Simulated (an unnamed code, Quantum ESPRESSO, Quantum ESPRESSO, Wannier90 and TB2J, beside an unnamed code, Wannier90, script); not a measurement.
**TB2J couplings of GaNi3 against the force theorem without a model**

How far can couplings from a Wannier model of GaNi3 be trusted?

Main program and level: Quantum ESPRESSO, Wannier90 and TB2J, beside the unnamed code; PBEsol, plane waves, collinear spins.

## (1) The starting structure

The structure is cubic, space group Pm-3m (No. 221). Conventional cell: a = 3.537 Å, b = 3.537 Å, c = 3.537 Å, α = 90.00°, β = 90.00°, γ = 90.00°. Ga has 12 Ni at 2.50 Å nearest. Nearest to Ni lie 4 Ga at 2.50 Å and 8 Ni at 2.50 Å. Farther neighbours are not listed.

Coordinates:

```cif
data_structure
_symmetry_space_group_name_H-M 'Pm-3m'
_symmetry_Int_Tables_number 221
_cell_length_a 3.5365
_cell_length_b 3.5365
_cell_length_c 3.5365
_cell_angle_alpha 90.000
_cell_angle_beta 90.000
_cell_angle_gamma 90.000
_cell_volume 44.23
loop_
_atom_site_label
_atom_site_type_symbol
_atom_site_symmetry_multiplicity
_atom_site_Wyckoff_symbol
_atom_site_fract_x
_atom_site_fract_y
_atom_site_fract_z
_atom_site_occupancy
Ga1 Ga 1 a 0.00000 0.00000 0.00000 1
Ni1 Ni 3 c 0.50000 0.00000 0.50000 1
```

The cell is taken from the Materials Project. The cell comes from a database of computed structures and need not be a phase that has been made.

## (2) Self-consistent run

Isotropic couplings come from the two spin channels of a collinear state, so this run has no spin–orbit coupling. It also sets the energy scale for the windows.

Starting order: signs ++− on the magnetic atoms.

The input, scf.in:

```
&control
  calculation = 'scf', prefix = 'w', outdir = './tmp', pseudo_dir = './pseudo'
/
&system
  ibrav = 0, nat = 4, ntyp = 3
  ecutwfc = 83
  occupations = 'smearing', smearing = 'fd', degauss = 0.003675
  nbnd = 51
  nspin = 2
  starting_magnetization(2) = 0.083
  starting_magnetization(3) = -0.083
/
&electrons
  conv_thr = 1e-09, mixing_beta = 0.4, mixing_mode = 'plain', electron_maxstep = 100
/
CELL_PARAMETERS angstrom
 3.53653842 0.00000000 0.00000000
 0.00000000 3.53653842 0.00000000
 0.00000000 0.00000000 3.53653842
ATOMIC_SPECIES
 Ga 1.0 Ga.upf
 Ni1 1.0 Ni.upf
 Ni2 1.0 Ni.upf
ATOMIC_POSITIONS crystal
 Ga 0.00000000 0.00000000 0.00000000
 Ni1 0.50000000 0.00000000 0.50000000
 Ni1 0.00000000 0.50000000 0.50000000
 Ni2 0.50000000 0.50000000 0.00000000
K_POINTS automatic
 6 6 6 0 0 0
```

Launch:

```
OMP_NUM_THREADS=1 mpirun -n 2 pw.x -nk 2 -in scf.in > scf.out
```

Output:

```text
[excerpt: banner, timings and solver notes left out]
Program PWSCF v.7.5 starts
     bravais-lattice index     =            0
     lattice parameter (alat)  =       6.6831  a.u.
     unit-cell volume          =     298.4913 (a.u.)^3
     number of atoms/cell      =            4
     number of atomic types    =            3
     number of electrons       =        67.00
     number of Kohn-Sham states=           51
     kinetic-energy cutoff     =      83.0000  Ry
     charge density cutoff     =     332.0000  Ry
     scf convergence threshold =      1.0E-09
     mixing beta               =       0.4000
     number of iterations used =            8  plain     mixing
     Exchange-correlation= PBESOL
                           (   1   4  10   8   0   0   0)
     celldm(1)=   6.683089  celldm(2)=   0.000000  celldm(3)=   0.000000
     celldm(4)=   0.000000  celldm(5)=   0.000000  celldm(6)=   0.000000
     crystal axes: (cart. coord. in units of alat)
               a(1) = (   1.000000   0.000000   0.000000 )
               a(2) = (   0.000000   1.000000   0.000000 )
               a(3) = (   0.000000   0.000000   1.000000 )
     reciprocal axes: (cart. coord. in units 2 pi/alat)
               b(1) = (  1.000000  0.000000  0.000000 )
               b(2) = (  0.000000  1.000000  0.000000 )
               b(3) = (  0.000000  0.000000  1.000000 )
     PseudoPot. # 1 for Ga read from file:
     ./pseudo/Ga.upf
     Pseudo is Norm-conserving + core correction, Zval = 13.0
     Generated using ONCVPSP code by D. R. Hamann
     PseudoPot. # 2 for Ni read from file:
     ./pseudo/Ni.upf
     Pseudo is Norm-conserving + core correction, Zval = 18.0
     Generated using ONCVPSP code by D. R. Hamann
     PseudoPot. # 3 for Ni read from file:
     ./pseudo/Ni.upf
     Pseudo is Norm-conserving + core correction, Zval = 18.0
     Generated using ONCVPSP code by D. R. Hamann
     atomic species   valence    mass     pseudopotential
     Ga               13.00     1.00000     Ga( 1.00)
     Ni1              18.00     1.00000     Ni( 1.00)
     Ni2              18.00     1.00000     Ni( 1.00)
     Starting magnetic structure
     atomic species   magnetization
     Ga              0.000
     Ni1             0.083
     Ni2            -0.083
[... cut ...]
    16.1914  16.6283  16.6283  16.9449  17.4404  17.4404  17.6107  17.7742
    17.9841  18.0363  19.3124  19.3124  23.4816  25.6457  25.6457  26.6890
    30.3444  32.9874  32.9874  33.9447  38.0494  38.0494  38.4209  39.5390
    40.7636  40.7636  40.9870
          k = 0.3333-0.5000 0.3333 (  3818 PWs)   bands (ev):
   -84.1817 -84.1790 -84.1763 -44.7761 -44.7735 -44.7711 -44.7366 -44.6765
   -44.6689 -44.6663 -44.5911 -44.5835   3.9051   3.9055   3.9169   4.0014
     4.0241  11.3724  13.5756  14.1217  15.2099  15.6089  15.7003  15.9874
    16.4848  16.4917  16.5295  16.8186  17.4622  17.5171  17.7410  17.8550
    18.0267  18.4515  19.2343  19.4457  21.5203  23.2358  24.6708  25.7545
    34.0089  34.1466  35.4652  37.3986  38.0525  38.0726  38.1560  39.5881
    39.6704  40.0029  41.6960
          k =-0.5000-0.5000 0.3333 (  3800 PWs)   bands (ev):
   -84.1790 -84.1790 -84.1790 -44.7832 -44.7746 -44.7746 -44.7503 -44.6673
   -44.6673 -44.6591 -44.5885 -44.5778   3.8896   3.9053   3.9053   4.0109
     4.0345  11.5951  14.2170  14.2170  14.8024  15.6844  15.8896  15.8896
    16.5656  16.5656  16.6487  16.8864  17.5662  17.5662  17.6015  17.7930
    17.9661  18.3706  18.7961  18.7961  21.4443  23.7191  23.7191  24.1623
    34.6386  37.1116  37.1116  37.9289  38.1904  38.1904  39.6294  39.6372
    40.8991  40.8991  41.1772
     the Fermi energy is    18.3837 ev
!    total energy              =   -1158.69235486 Ry
     estimated scf accuracy    <          4.0E-10 Ry
     smearing contrib. (-TS)   =      -0.00215531 Ry
     internal energy E=F+TS    =   -1158.69019955 Ry
     The total energy is F=E-TS. E is the sum of the following terms:
     one-electron contribution =    -531.49348283 Ry
     hartree contribution      =     318.08148903 Ry
     xc contribution           =    -169.04456913 Ry
     ewald contribution        =    -776.23363662 Ry
     total magnetization       =     0.71 Bohr mag/cell
     absolute magnetization    =     0.86 Bohr mag/cell
     convergence has been achieved in  16 iterations
     XML data file, charge density, pseudopotentials, collected wavefunctions
     Called by init_run:
     Called by electrons:
     Called by c_bands:
     Called by *egterg:
     Called by h_psi:
                                        0.00s GPU  (    2006 calls)
     General routines
     Parallel routines
=------------------------------------------------------------------------------=
   JOB DONE.
=------------------------------------------------------------------------------=
=------------------------------------------------------------------------------=
   JOB DONE.
=------------------------------------------------------------------------------=
```

It took 2.2 min on 2 MPI ranks of Arm Neoverse V2, shared host.

This step gave:

```yaml
fermi_energy: 18.38 eV
magnetization: 0.71 μB
absolute_magnetization: 0.86 μB
```

Spin moment in the sphere by atom:

```tsv
atom	spin moment in the sphere (μB)
Ga1	-0.014
Ni2	0.258
Ni3	0.258
Ni4	0.258
```

The largest moment ends at 0.26 μB, far under the largest typed one.

## (3) States on the Wannier mesh

This interface needs every point of a uniform mesh, without symmetry, and many empty states for the outer window.

The input, nscf.in:

```
&control
  calculation = 'nscf', prefix = 'w', outdir = './tmp', pseudo_dir = './pseudo', verbosity = 'low'
/
&system
  ibrav = 0, nat = 4, ntyp = 3
  ecutwfc = 83
  occupations = 'smearing', smearing = 'fd', degauss = 0.003675
  nbnd = 81
  nspin = 2
  starting_magnetization(2) = 0.083
  starting_magnetization(3) = -0.083
  nosym = .true., noinv = .true.
/
&electrons
  conv_thr = 1e-09, mixing_beta = 0.4, mixing_mode = 'plain', electron_maxstep = 100, diago_full_acc = .true.
/
CELL_PARAMETERS angstrom
 3.53653842 0.00000000 0.00000000
 0.00000000 3.53653842 0.00000000
 0.00000000 0.00000000 3.53653842
ATOMIC_SPECIES
 Ga 1.0 Ga.upf
 Ni1 1.0 Ni.upf
 Ni2 1.0 Ni.upf
ATOMIC_POSITIONS crystal
 Ga 0.00000000 0.00000000 0.00000000
 Ni1 0.50000000 0.00000000 0.50000000
 Ni1 0.00000000 0.50000000 0.50000000
 Ni2 0.50000000 0.50000000 0.00000000
K_POINTS crystal
64
 0.0000000000 0.0000000000 0.0000000000 0.01562500
 0.0000000000 0.0000000000 0.2500000000 0.01562500
 0.0000000000 0.0000000000 0.5000000000 0.01562500
 ... (the rest of the uniform mesh)
```

Launch:

```
OMP_NUM_THREADS=1 mpirun -n 2 pw.x -nk 2 -in nscf.in > nscf.out
```

Output:

```text
[excerpt: banner, timings and solver notes left out]
[banner, memory and clock lines left out]
     bravais-lattice index     =            0
     lattice parameter (alat)  =       6.6831  a.u.
     unit-cell volume          =     298.4913 (a.u.)^3
     number of atoms/cell      =            4
     number of atomic types    =            3
     number of electrons       =        67.00
     number of Kohn-Sham states=           81
     kinetic-energy cutoff     =      83.0000  Ry
     charge density cutoff     =     332.0000  Ry
[...]
new r_m :   0.2917 (alat units)  1.9493 (a.u.) for type    3
     The potential is recalculated from file :
     ./tmp/w.save/charge-density
     Starting wfcs are   39 randomized atomic wfcs +   42 random wfcs
     Band Structure Calculation
     End of band structure calculation
     Number of k-points >= 100: set verbosity='high' to print the bands.
     the Fermi energy is    18.3897 ev
     (compare with:    18.3837 eV, computed in scf)
     XML data file, pseudopotentials, collected wavefunctions
                                        0.00s GPU  (    2429 calls)
                                        0.00s GPU  (    2429 calls)
```

Elapsed: 3.3 min, on 2 MPI ranks; 6.5 min of CPU time.

## (4) The interface to Wannier90, spin up

Overlaps and projections are written for Wannier90; the same call with spin_component = 'down' serves the other channel.

The input, pw2wan.in:

```
&inputpp
  outdir = './tmp', prefix = 'w', seedname = 'w_up'
  write_mmn = .true., write_amn = .true., spin_component = 'up'
/
```

Launch:

```
OMP_NUM_THREADS=1 mpirun -n 2 pw2wannier90.x -in pw2wan.in > pw2wannier90_up.out
```

Output:

```text
[excerpt: banner, timings and solver notes left out]
[banner, memory and clock lines left out]
     Reading nscf_save data
     ./tmp/w.save/
     IMPORTANT: XC functional enforced from input :
     Exchange-correlation= PBESOL
                           (   1   4  10   8   0   0   0)
     Any further DFT definition will be discarded
     Please, verify this is what you really want
     Reading collected, re-writing distributed wavefunctions
      Spin CASE ( up )
  Wannier mode is: standalone
  -----------------
  *** Reading nnkp
  -----------------
[...]
[... cut ...]
    0.500000    0.500000    0.000000  2  4  1    1.000000
    0.500000    0.500000    0.000000  2  5  1    1.000000
  Reading data about k-point neighbours
  All neighbours are found
  Opening pp-files
  *** Compute  A projections
  Number of local k points =      128
  AMN calculated
  ---------------
  *** Compute  M
  ---------------
  Number of local k points =      128
  MMN calculated
  *** Orbital terms are not computed
  *** SHC terms are not computed
  ----------------
  *** Write bands
  ----------------
  *** Plot info is not printed
  *** Parity info is not printed
  ------------
  *** Stop pp
  ------------
     Internal routines:
     Internal routines:
```

It took 39 s on 2 MPI ranks.

## (5) Wannier90, spin up

The subspace is chosen for smoothness across the zone with the frozen states kept; with no localisation steps the functions are the projections of the trial orbitals on that subspace.

The input, w_up.win:

```
num_wann = 31
num_bands = 64
exclude_bands = 1-17
dis_win_max = 66.07
dis_froz_max = 21.38
dis_num_iter = 100
dis_conv_tol = 1e-7
dis_mix_ratio = 0.8
num_iter = 0
conv_tol = 1e-6
conv_window = 4
num_print_cycles = 50
guiding_centres = true
write_hr = true
write_xyz = true
begin projections
f=0.000000,0.000000,0.000000:s;p
f=0.500000,0.000000,0.500000:s;p;d
f=0.000000,0.500000,0.500000:s;p;d
f=0.500000,0.500000,0.000000:s;p;d
end projections
begin unit_cell_cart
ang
 3.53653842 0.00000000 0.00000000
 0.00000000 3.53653842 0.00000000
 0.00000000 0.00000000 3.53653842
end unit_cell_cart
begin atoms_frac
Ga 0.00000000 0.00000000 0.00000000
Ni 0.50000000 0.00000000 0.50000000
Ni 0.00000000 0.50000000 0.50000000
Ni 0.50000000 0.50000000 0.00000000
end atoms_frac
mp_grid = 4 4 4
begin kpoints
 0.0000000000 0.0000000000 0.0000000000
 0.0000000000 0.0000000000 0.2500000000
 0.0000000000 0.0000000000 0.5000000000
 ... (the rest of the uniform mesh)
end kpoints
```

Launch:

```
OMP_NUM_THREADS=1 mpirun -n 2 wannier90.x w_up > wannier90_up.out
```

Output:

```text
[excerpt: banners, tables of k-points and intermediate centres left out]
                                    SYSTEM
                                    ------
                              Lattice Vectors (Ang)
                    a_1     3.536538   0.000000   0.000000
                    a_2     0.000000   3.536538   0.000000
                    a_3     0.000000   0.000000   3.536538
                   Unit Cell Volume:      44.23185  (Ang^3)
                        Reciprocal-Space Vectors (Ang^-1)
                    b_1     1.776648   0.000000   0.000000
[...]
 All done: wannier90 exiting
```

Read from the output:

| Quantity | Value |
| --- | --- |
| gauge-invariant spread | 17.36 Å² |
| diagonal spread | 0 Å² |
| off-diagonal spread | 14.41 Å² |
| total spread | 31.76 Å² |

Interpolated by postw90 (geninterp) along a path through the zone, the model misses the run's bands near the Fermi energy by 15 meV r.m.s. (116 meV at most).

## (6) Wannier90, spin down

w_dn.win is the same file as w_up.win; the overlaps are those of the other spin channel.

Launch:

```
OMP_NUM_THREADS=1 mpirun -n 2 wannier90.x w_dn > wannier90_dn.out
```

Output:

```text
[excerpt: banners, tables of k-points and intermediate centres left out]
                                    SYSTEM
                                    ------
                              Lattice Vectors (Ang)
                    a_1     3.536538   0.000000   0.000000
                    a_2     0.000000   3.536538   0.000000
                    a_3     0.000000   0.000000   3.536538
                   Unit Cell Volume:      44.23185  (Ang^3)
                        Reciprocal-Space Vectors (Ang^-1)
                    b_1     1.776648   0.000000   0.000000
[...]
 All done: wannier90 exiting
```

Read from the output:

* gauge-invariant spread: 17.42 Å²
* diagonal spread: 0 Å²
* off-diagonal spread: 14.45 Å²
* total spread: 31.87 Å²

Interpolated by postw90 (geninterp) along a path through the zone, the model misses the run's bands near the Fermi energy by 11 meV r.m.s. (82 meV at most).

(Part 1 of 2 ends here.)

[Logs and program files are shortened in this print: banners, set-up blocks, solver, clock and traceback lines can be left out without a mark of their own.]

[Logs are printed without paths, hosts, clocks, repeated set-up lines and the standing remarks that a program may print on its own settings, such as how far it seeks lower states.]

[Hosts, paths, dates, database ids (printed as entryN), source tags and the programs' standing remarks are cut or masked in the printed files.]

[Where a cell is said to come from a database of computed structures, the database is the Materials Project.]

[Lattice constants of own cells that a recipe calls measured were typed without a cited source.]
